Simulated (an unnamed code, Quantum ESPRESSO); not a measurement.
# CsI (Fm-3m): phonons by linear response, part 4 of 4

Wanted: phonon bands, density of states and zone-centre response of CsI (Fm-3m).

Quantum ESPRESSO 7.5; DFT LDA, scalar-relativistic, plane waves, PseudoDojo stringent norm-conserving pseudopotentials.

So far. Step 12 (The LO-TO splitting (1 0 0)): The field moves one mode, from 72 to 93 cm⁻¹; the others stay. Step 14 (A changed mass): The top of the path falls from 93 to 80 cm⁻¹, a ratio of 0.86; a mode of that atom alone would give 0.71.

## Step 15: Cross-check with the unnamed code

The same cell goes through another code, with its own cutoff. It uses its own PAW datasets, so the potentials differ. Its k mesh is centred on Γ.

This step: DFT LDA, scalar-relativistic, plane waves, PAW (unnamed code).

The input, input.yaml:

```yaml
crystal:
  lattice:
    - [-3.7268248259, 0.0, 3.7268248259]
    - [0.0, 3.7268248259, 3.7268248259]
    - [-3.7268248259, 3.7268248259, 0.0]
  atoms:
    - { symbol: Cs, position: [0.0, 0.0, 0.0] }
    - { symbol: I, position: [0.5, 0.5, 0.5] }
kpoints:
  mp_grid: { grid: [4, 4, 4] }
hamiltonian:
  xc: lda
scf:
  occupations: { method: fixed }
output:
  eigenvalues: true
phonons:
  method: dfpt
  dielectric: true
  rigid_motions: translations
  qmesh: [2, 2, 2]
  temperatures: { t_max: 1000, t_step: 50 }
  qpath:
    path:
      - [[0.0, 0.0, 0.0], [0.0, 0.5, 0.5], [0.0, 0.625, 0.375]]
      - [[-0.375, 0.375, 0.0], [0.0, 0.0, 0.0], [0.0, 0.5, 0.0], [-0.25, 0.5, 0.25], [0.0, 0.5, 0.5]]
    npoints: 12
```

The run is started by

```console
$ dft run input.yaml --threads 2 --pin off --max-ram 4096MiB --backend cpu --events-out ev --progress --plain --runs-dir out
```

Numbers of over 12 decimals in the logs are rounded to 6 here.

Output:

```text
Engine: dft, x86_64-unknown-linux-gnu
Pseudopotentials: kind: paw
Pseudopotential: Cs, paw, valence charge 9, recommended cutoff 420 eV (normal), Cs.paw
Pseudopotential: I, paw, valence charge 17, recommended cutoff 420 eV (normal), I.paw
Functional definition: SPW92
  exchange = slater_x
  correlation = pw_c
Crystal: 2 atoms, lattice volume = 103.525 Å³
Basis set: ecut = 420 eV, 2085 PW (Γ), exchange–correlation on 72×72×72 points (8 copies of the dense FFT grid, shifted against one another)
Bands: 17, of which v1, the nominal top of the filled ones, is band 13 counted from 1 (12 counted from 0)
Symmetry: 48 space group operations
k-points: 13 of 64 (irreducible under 8 space group operations, time reversal used)
Non-local potential: Cs, projectors of the file, l = 0: 3, l = 1: 2, l = 2: 2, l = 3: 2
Non-local potential: I, projectors of the file, l = 0: 2, l = 1: 2, l = 2: 2, l = 3: 2
PAW form: soft (Blöchl's): semilocal exchange-correlation on the pseudo side does not see the compensation charge
PAW frozen core: Cs, regenerated for the run's functional, and the local potential with it (the file was generated under x = pbe(κ = 0.804, μ = 0.219515), c = pbe(β = 0.066725))
PAW frozen core: I, regenerated for the run's functional, and the local potential with it (the file was generated under x = pbe(κ = 0.804, μ = 0.219515), c = pbe(β = 0.066725))
PAW one-centre angular grid: Cs, 194 points (default); XC on 64 Gauss nodes
PAW one-centre angular grid: I, 590 points (default); XC on 64 Gauss nodes
Initial density: superposition of atomic densities (neutral atoms: chi_scale 0, normalization atom), corrected by the library's trained network
Initial wavefunctions: pseudopotential atomic-orbital guess
Functional: x = slater, c = lda
SCF iter   1: F=—  HF=-12863.831760 eV  |F-HF|=—  |Δ(HF+E_count)|=         —  Δρ=3.47e-3  dr2=6.68e-3  ethr=1.77e-3  ⟨swp⟩=5.7  Hψ=1046  notcnv=0  defer=22
preconditioner: auto → none  [insulator: Δε(μ)=3.816 eV  Ē_g=10.740 eV  n_scr=14 (ndim 8)  ℏωp=13.7 eV  f_vac=0.140  ε∞_Penn≈2.6]
SCF iter   2: F=—  HF=-12863.830213 eV  |F-HF|=—  |Δ(HF+E_count)|=   1.55e-3  Δρ=1.67e-3  dr2=1.29e-3  ethr=2.57e-5  ⟨swp⟩=2.8  Hψ=463  notcnv=0  defer=24
SCF iter   3: F=—  HF=-12863.830159 eV  |F-HF|=—  |Δ(HF+E_count)|=   5.36e-5  Δρ=2.29e-4  dr2=6.47e-5  ethr=4.95e-6  ⟨swp⟩=1.5  Hψ=228  notcnv=0  defer=24
SCF iter   4: F=—  HF=-12863.830145 eV  |F-HF|=—  |Δ(HF+E_count)|=   1.39e-5  Δρ=2.63e-5  dr2=4.14e-7  ethr=2.49e-7  ⟨swp⟩=2.8  Hψ=323  notcnv=0  defer=23
SCF iter   5: F=—  HF=-12863.830143 eV  |F-HF|=—  |Δ(HF+E_count)|=   2.13e-6  Δρ=8.72e-6  dr2=7.61e-8  ethr=1.59e-9  ⟨swp⟩=2.0  Hψ=390  notcnv=0  defer=21
SCF iter   6: F=—  HF=-12863.830143 eV  |F-HF|=—  |Δ(HF+E_count)|=   4.08e-8  Δρ=2.15e-6  dr2=2.16e-9  ethr=2.93e-10  ⟨swp⟩=2.0  Hψ=390  notcnv=0  defer=21
SCF iter   7: F=-12863.830143 eV  HF=-12863.830143 eV  |F-HF|=6.91e-11  |Δ(HF+E_count)|=  6.88e-10  Δρ=3.75e-7  dr2=6.74e-11  ethr=1.00e-12  ⟨swp⟩=8.9  Hψ=1685  notcnv=0
SCF 1 converged in 7 iterations: F = -12863.830143 eV  dr2 = 6.74e-11
  greatest PAW one-centre occupation: 1.000 electrons in one spin orbital (limit 2), on the I atom at site 1 (counted from 0), in its partial waves of l = 2
NSCF: frozen V_eff on 2 k-points
DFPT response loops at Γ: preconditioner auto → none (the input reference at scf.mixing.eps_inf says where Resta's filter doesn't serve); β = 0.50; Broyden in place of MSR1
── the response to a field inside a basis, on 4×4×4 k-points: an SCF that follows is theirs, and a resumed run solves both again ──
Bands: 14, of which v1, the nominal top of the filled ones, is band 13 counted from 1 (12 counted from 0)
k-points: 10 of 64 (irreducible under 12 space group operations)
Initial density: handed on by an earlier stage of this run
Initial wavefunctions: pseudopotential atomic-orbital guess (no wavefunctions were taken with the density)
Eigensolver: Dense (10 Hₖ)
SCF iter   1: F=—  HF=-12863.829540 eV  |F-HF|=—  |Δ(HF+E_count)|=         —  Δρ=4.26e-5  dr2=8.03e-7  ethr=1.00e-1
preconditioner: auto → none  [insulator: Δε(μ)=4.292 eV  Ē_g=9.512 eV  n_scr=14 (ndim 8)  ℏωp=13.7 eV  f_vac=0.123  ε∞_Penn≈3.1]
SCF iter   2: F=—  HF=-12863.829540 eV  |F-HF|=—  |Δ(HF+E_count)|=   1.42e-7  Δρ=2.05e-5  dr2=1.20e-7  ethr=3.09e-9
SCF iter   3: F=-12863.829540 eV  HF=-12863.829540 eV  |F-HF|=1.32e-9  |Δ(HF+E_count)|=   2.32e-8  Δρ=7.36e-6  dr2=1.79e-8  ethr=4.63e-10
SCF 1 converged in 3 iterations: F = -12863.829540 eV  dr2 = 1.79e-8
DFPT response loops at Γ: mixed as the last ones told, above
WARN: field response: ε∞ stands inside a basis, on 4×4×4 points; the force constants stand on the 4×4×4 k-mesh, whose period is 13.71 times the interband length at k = (0.0000, 0.0000, 0.0000), direct gap 3.834 eV, under 14: take them and everything formed from them as unconverged, and compare with a denser kpoints.mp_grid
NSCF: frozen V_eff on 8 k-points
NSCF: frozen V_eff on 48 k-points
DFPT response loops at q = (0, 0, -0.5) (fractional): preconditioner auto → Resta (q_TF=auto, 2.167 Å⁻¹)  ε∞=4.0 (no band partly filled); β = 1.00, the filter's whole step (`scf.mixing.beta` (0.50) is not read by the response loops at its default; to damp them type it under 1.00, their step now; it binds the ground state too); Broyden in place of MSR1
NSCF: frozen V_eff on 36 k-points
DFPT response loops at q = (0, -0.5, -0.5) (fractional): mixed as the last ones told, above
SCF converged after 7 iterations
Free energy (F): -12863.830143 eV
Harris-Foulkes:  -12863.830143 eV  (|F-HF|=6.91e-11)
Internal energy: -12863.830143 eV  (E = F + TS)
E sigma→0 (E₀):  -12863.830143 eV
Fermi energy:    2.557746 eV
--- Per-component energies (eV) ---
  E_band       = -461.281428
  E_kinetic    = 333.517580
  E_local      = -2599.491913  (includes V_loc(G=0)·N_el)
  E_nonlocal   = -52.541771
  E_hartree    = 1278.825683
  E_xc         = -300.896463
  E_vxc        = -256.323258  (∫ρ·V_xc dr)
  E_paw        = -9563.562693  (= ΣΔE_a)
  E_vpaw       = -444.093517  (= ΣTr[D̂ρ^β])
  E_aug_tail   = 0.000046  (compensation charges beyond the density's cutoff)
  E_ewald      = -1960.732383
  E_core_change = 1.051771  (= ΣΔE_core)
  E_smearing   = -0.000000  (= −TS)
  E_closure    = -0.000000  (closes the sum)
  Σ components = -12863.830143   (vs F -12863.830143, Δ=0.00e0)
--- Band table (eV; the first three rows and the last of 13) ---
  k-point 0: bands = [... 9 lower, -3.9227, 2.5577, 2.5577, 2.5577, 6.3918, 8.0146, 8.0146, 8.0146]
  k-point 1: bands = [... 9 lower, -3.8814, 1.9548, 2.3003, 2.3003, 7.5710, 8.1254, 8.6633, 8.6633]
  k-point 2: bands = [... 9 lower, -3.8403, 1.5072, 2.0755, 2.0755, 8.3720, 8.9810, 10.0490, 10.0490]
  k-point 12: bands = [... 9 lower, -4.0420, 2.2815, 2.4771, 2.4771, 6.6127, 8.5960, 9.6617, 10.2437]
--- Phonons (Γ-DFPT): 2 representative perturbations + reference, on 13 of 64 k-points (Σ response iterations 5) ---
  k mesh reduced under 8 symmetry operations, with k and −k counted as one. Each operation leaves every solved perturbation unchanged. A smaller set is not considered because the run solves the response to a homogeneous field
  ASR residual: 9.366e-4 → 0.000e0 eV/Å²; symmetrization residual: 1.907e-5 eV/Å²
  ASR residual per site (eV/Å²): 1.32e-4 9.37e-4
  Γ frequencies (cm⁻¹): 0.00 0.00 0.00 71.85 71.85 71.85
  ε∞ (high-frequency dielectric tensor):
        3.044038     0.000000    -0.000000
        0.000000     3.044038     0.000000
       -0.000000     0.000000     3.044038
  ε⁰ (static dielectric tensor: ions relaxed, cell fixed):
        5.103507     0.000000    -0.000000
        0.000000     5.103507    -0.000000
       -0.000000    -0.000000     5.103507
  ε⁰ − ε∞ (ionic part):
        2.059469     0.000000    -0.000000
        0.000000     2.059469    -0.000000
       -0.000000    -0.000000     2.059469
  softest optical mode at Γ: 71.85 cm⁻¹; the repairs (sum rule, projections) moved no ω² at Γ by more than (1.50 cm⁻¹)²
  Born effective charges Z* (e; rows j = field, columns β = displacement):
    site 0:
         1.20511   -0.00000   -0.00000
         0.00000    1.20511   -0.00000
         0.00000    0.00000    1.20511
    site 1:
        -1.20511    0.00000    0.00000
        -0.00000   -1.20511    0.00000
        -0.00000   -0.00000   -1.20511
  Z* charge neutrality: 4.639e-3 e pre-enforcement
  solved inside a basis spanned on kpoints, on 4×4×4 k-points, its susceptibility summed on 8×8×8: ε∞ is read to err by 7.4e-3, Z* by 2.1e-2 e (field_mesh: kpoints solves on kpoints); Z* is corrected for what the basis lacks
  optical modes at Γ without the LO–TO term, one row a degenerate level:
      ω (cm⁻¹)  modes    IR ((D/Å)²/amu)
         71.85      3             1.5484
  optical modes at Γ + LO–TO along q̂ = [1.0000, 0.0000, 0.0000]:
      ω (cm⁻¹)  modes    IR ((D/Å)²/amu)
         71.85      2             1.0322
         93.04      1             0.5161
  optical modes at Γ + LO–TO along q̂ = [0.0000, 1.0000, 0.0000]:
      ω (cm⁻¹)  modes    IR ((D/Å)²/amu)
         71.85      2             1.0322
         93.04      1             0.5161
  optical modes at Γ + LO–TO along q̂ = [0.0000, 0.0000, 1.0000]:
      ω (cm⁻¹)  modes    IR ((D/Å)²/amu)
         71.85      2             1.0322
         93.04      1             0.5161
--- Phonons (arbitrary-q DFPT): 3 irreducible q on the 2×2×2 mesh ---
  q = [0.0000, 0.0000, 0.0000] (star 1, of the zone-centre solve; hermiticity 3.09e-5, symmetrization 2.95e-12): -0.00 0.00 0.00 71.85 71.85 71.85
  q = [0.0000, 0.0000, -0.5000] (star 4, 2 solved perturbations on 24 of 64 k-point pairs; hermiticity 2.57e-8, symmetrization 1.29e-8): 52.16 52.16 55.53 55.53 64.21 70.95
  q = [0.0000, -0.5000, -0.5000] (star 3, 4 solved perturbations in 62 linear systems a pass and spin channel, the states on 18 of 64 k-point pairs; hermiticity 4.50e-5, symmetrization 1.89e-7): 16.64 16.64 33.16 73.62 73.62 75.48
  sum rule: each row above includes the acoustic sum rule's correction from the zone centre's row sums; it moved no ω² by more than (1.42 cm⁻¹)²
  mesh force constants: q→R imaginary residual 4.70e-17; ASR residual 9.366e-4 → 0.000e0 eV/Å²; symmetrization residual 8.882e-16 eV/Å²
  interpolated dispersion: 75 rows × 6 modes
  density of states and harmonic sums: on the 14×14×14 q-mesh, interpolated from the force constants of a 2×2×2 supercell (with the dipole–dipole term)
  largest difference from the sums on the solved wave vectors: F 9.35e-2 eV, S 1.26e-4 and C_V 3.22e-5 eV/K
  zero-point energy: 0.020013 eV/cell   skipped modes (ω ≤ 0): 3   left out of the sums: 1.82e-4 of the cell's modes: C_V's classical limit lies that fraction below 3 k_B per atom; for a crystal, a wire or a layer, F and S can be off by more, and a phonons.interpolated_qmesh denser along its periods is the remedy for the sampling
```

The job ended after 21 s (2 threads of Intel Xeon Platinum 8375C at 2.90GHz (Ice Lake), shared host; peak memory 0.58 GiB).

Numbers from this step:

```
gap on the k-mesh                                : 3.834 eV
sum-rule residual before enforcement             : 9.37e-4 eV/Å²
miss of the charge sum rule                      : 0.004639 e
estimated error of the dielectric tensor         : 0.007386
estimated error of the Born charges              : 0.02084 e
mean frequency                                   : 53.8 cm⁻¹
Debye temperature (second moment)                : 106 K
logarithmic mean frequency                       : 49.6 cm⁻¹
highest optical zone-centre mode (no LO-TO term) : 71.85 cm⁻¹
lowest optical zone-centre mode                  : 71.85 cm⁻¹
mean high-frequency dielectric constant          : 3.044
largest Born charge in size (third of the trace) : 1.205 e
mean static dielectric constant                  : 5.104
highest mode moved by the LO-TO term             : 93.04 cm⁻¹
```

Transverse modes. Lines of the infrared spectrum (strongest = 100):

```tsv
position (cm⁻¹)	label	IR intensity ((D/Å)²/amu), degenerate modes summed, relative
72	T1u	100
```

The log warns that the force constants on this k mesh are to be taken as unconverged.

## Step 16: Side by side: QE PseudoDojo stringent and the unnamed code, PAW

Worked out from the results:

| Property | Result |
| --- | --- |
| root-mean-square difference | 0.09 cm⁻¹ |
| largest difference | 0.14 cm⁻¹ |
| root-mean-square difference on the path | 0.1 cm⁻¹ |
| largest difference on the path | 0.2 cm⁻¹ |

The 12 of 15 modes that differ most. Frequencies side by side:

```tsv
q (reciprocal lattice)	mode	QE PseudoDojo stringent (cm⁻¹)	unnamed code, PAW (cm⁻¹)
0 0 0	4	71.77	71.85
0 0 0	5	71.77	71.85
0 0 0	6	71.77	71.85
0 0 -0.5	1	52.11	52.16
0 0 -0.5	2	52.11	52.16
0 0 -0.5	6	70.9	70.95
0 -0.5 -0.5	1	16.76	16.64
0 -0.5 -0.5	2	16.76	16.64
0 -0.5 -0.5	3	33.28	33.16
0 -0.5 -0.5	4	73.51	73.62
0 -0.5 -0.5	5	73.51	73.62
0 -0.5 -0.5	6	75.34	75.48
```

The two runs side by side. Further quantities:

```tsv
quantity	QE PseudoDojo stringent	unnamed code, PAW
mean ε∞	3.075	3.044
largest Born charge in size (e; the first before, the second after the charge sum rule)	1.222	1.205
```

The interpolated bands of the two lie on top of each other.

At the solved wavevectors the largest difference (acoustic modes at Γ apart) is 0.2 % of the highest mode.

## Step 17: What came out

```
space group after relaxation                                       : Fm-3m
volume per atom                                                    : 51.8 Å³
gap on the k-mesh                                                  : 3.83 eV
highest optical zone-centre mode (no LO-TO term)                   : 71.8 cm⁻¹
highest mode moved by the LO-TO term                               : 93.0 cm⁻¹
mean high-frequency dielectric constant                            : 3.08
largest Born charge in size (third of the trace)                   : 1.22 e
mean static dielectric constant                                    : 5.16
q mesh                                                             : 2×2×2
lowest mode on the q mesh (acoustic ones at the zone centre apart) : 16.8 cm⁻¹
zero-point energy per atom                                         : 10.0 meV
heat capacity at 300 K                                             : 24.8 J/(mol atoms K)
vibrational entropy at 300 K                                       : 60.7 J/(mol atoms K)
imaginary modes on the q mesh                                      : none
largest difference from the unnamed code, PAW                                : 0.14 cm⁻¹
```

**Reading.** CsI (Fm-3m) is dynamically stable on the 2×2×2 mesh; its spectrum reaches 93 cm⁻¹. At the LDA level the optical modes of CsI (Fm-3m) at the zone centre (no LO-TO term) lie at 72 cm⁻¹. Along the directions run, the highest mode that the macroscopic field moves lies at 93 cm⁻¹. Lattice motion raises the mean dielectric constant from 3.075 to 5.161. The Born charge of I is -1.222 e against a formal charge of -1, somewhat above it. The Lyddane-Sachs-Teller relation holds: (ωLO/ωTO)² is 1.68 and ε₀/ε∞ is 1.68. QE PseudoDojo stringent and the unnamed code, PAW agree to 0.14 cm⁻¹ (0.2 % of the highest mode compared) on all solved modes but the acoustic ones at Γ, without the LO-TO term. These are harmonic frequencies at zero temperature: anharmonic shifts and linewidths and thermal expansion are left out. Spin-orbit coupling is left out, which can matter for the heavy elements here. The unnamed code's log warns that force constants on this k mesh are to be taken as unconverged, an error that the frequencies of both programs share. The structure comes from a database and need not be the phase that is stable at ambient conditions.

[Host names and launcher messages were left out of these logs when they were recorded.]

[Logs are printed without paths, hosts, clocks, repeated set-up lines and the standing remarks that a program may print on its own settings, such as how far it seeks lower states.]

[Hosts, paths, dates, database ids (printed as entryN), source tags and the programs' standing remarks are cut or masked in the printed files.]
